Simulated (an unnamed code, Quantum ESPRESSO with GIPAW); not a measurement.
# Which form of CaCl2? 43Ca NMR of its polymorphs

All values are calculated: GIPAW with PBEsol, plane-wave PAW files from pslibrary 1.0.0 recipes, without spin-orbit coupling (Quantum ESPRESSO with GIPAW, a patched development version); field gradients by the unnamed code, PAW set soft_2. Reference lines, from the same functional and files: 43Ca: δ = (1116 − σ) / 1.218, zero at aqueous Ca2+, fitted to 5 measured values, from CaCl2, CaCrO4, Ca(OH)2, CaSO4·2H2O and CaO, with a scatter of 6.0 ppm r.m.s., with σ taken with the shape term of a sphere. Kinds of site that fitted badly were split off after the misses were seen, so the scatter is that of the points kept. Spans are on the shift scale, from tensors without the shape term.

Some cells are computed entries of the Materials Project and may be hypothetical forms.

2 structures of CaCl2 from crystal databases, some of which may be hypothetical or stable only far from ambient conditions:

```
form  space group  atoms in the primitive cell      its edges (Å)       geometry         Ca sites
   A        Fm-3m                            3   4.74, 4.74, 4.74       as given   CaCl8 (1 atom)
   B         Pnma                           12  7.62, 5.14, 11.58  atoms relaxed  CaCl5 (4 atoms)
```

One of them gives these 43Ca lines:

```
δ_iso (ppm)  relative area  span (ppm)  |C_Q| (MHz)   η_Q
          5              1           0         0.00  0.00
```

Simulated spectrum, 43Ca fast MAS, 16.4 T (47.1 MHz), lines broadened by 3 ppm; rigid lattice, with dipolar and J couplings and satellite transitions left out: a single narrow line at 5 ppm.

Q: Which of the structures gives this set of lines?

Form A (Fm-3m). The calculated lines of all forms:

```
form  δ_iso (ppm)  relative area  span (ppm)  |C_Q| (MHz)   η_Q
   A            5              1           0         0.00  0.00
   B           97              1          77         1.29  0.48
```

What tells it apart: from B, the position, 92 ppm apart in the mean, several times the scatter of the reference line.

Wall times in the study that this comes from, which may hold more runs than are used here (PBEsol, CaCl2), on shared hosts:

| program | run | atoms | k-mesh | cutoff | hardware | wall time |
| --- | --- | --- | --- | --- | --- | --- |
| unnamed code | SCF and fields at the nuclei | 12 | 3×4×2 | 420 eV | 4 threads of AMD EPYC 7R43 (Zen 3) | 5.6 s |
| unnamed code | SCF and fields at the nuclei | 3 | 5×5×5 | 420 eV | 4 threads of Arm Neoverse V1 | 0.62 s |

Each time is that of one step. Some steps read the files of earlier runs, which need not all be listed here.

[Logs are printed without paths, hosts, clocks, repeated set-up lines and the standing remarks that a program may print on its own settings, such as how far it seeks lower states.]

[Hosts, paths, dates, database ids (printed as entryN), source tags and the programs' standing remarks are cut or masked in the printed files.]

[This study's Quantum ESPRESSO runs used a patched development version (8.0dev).]
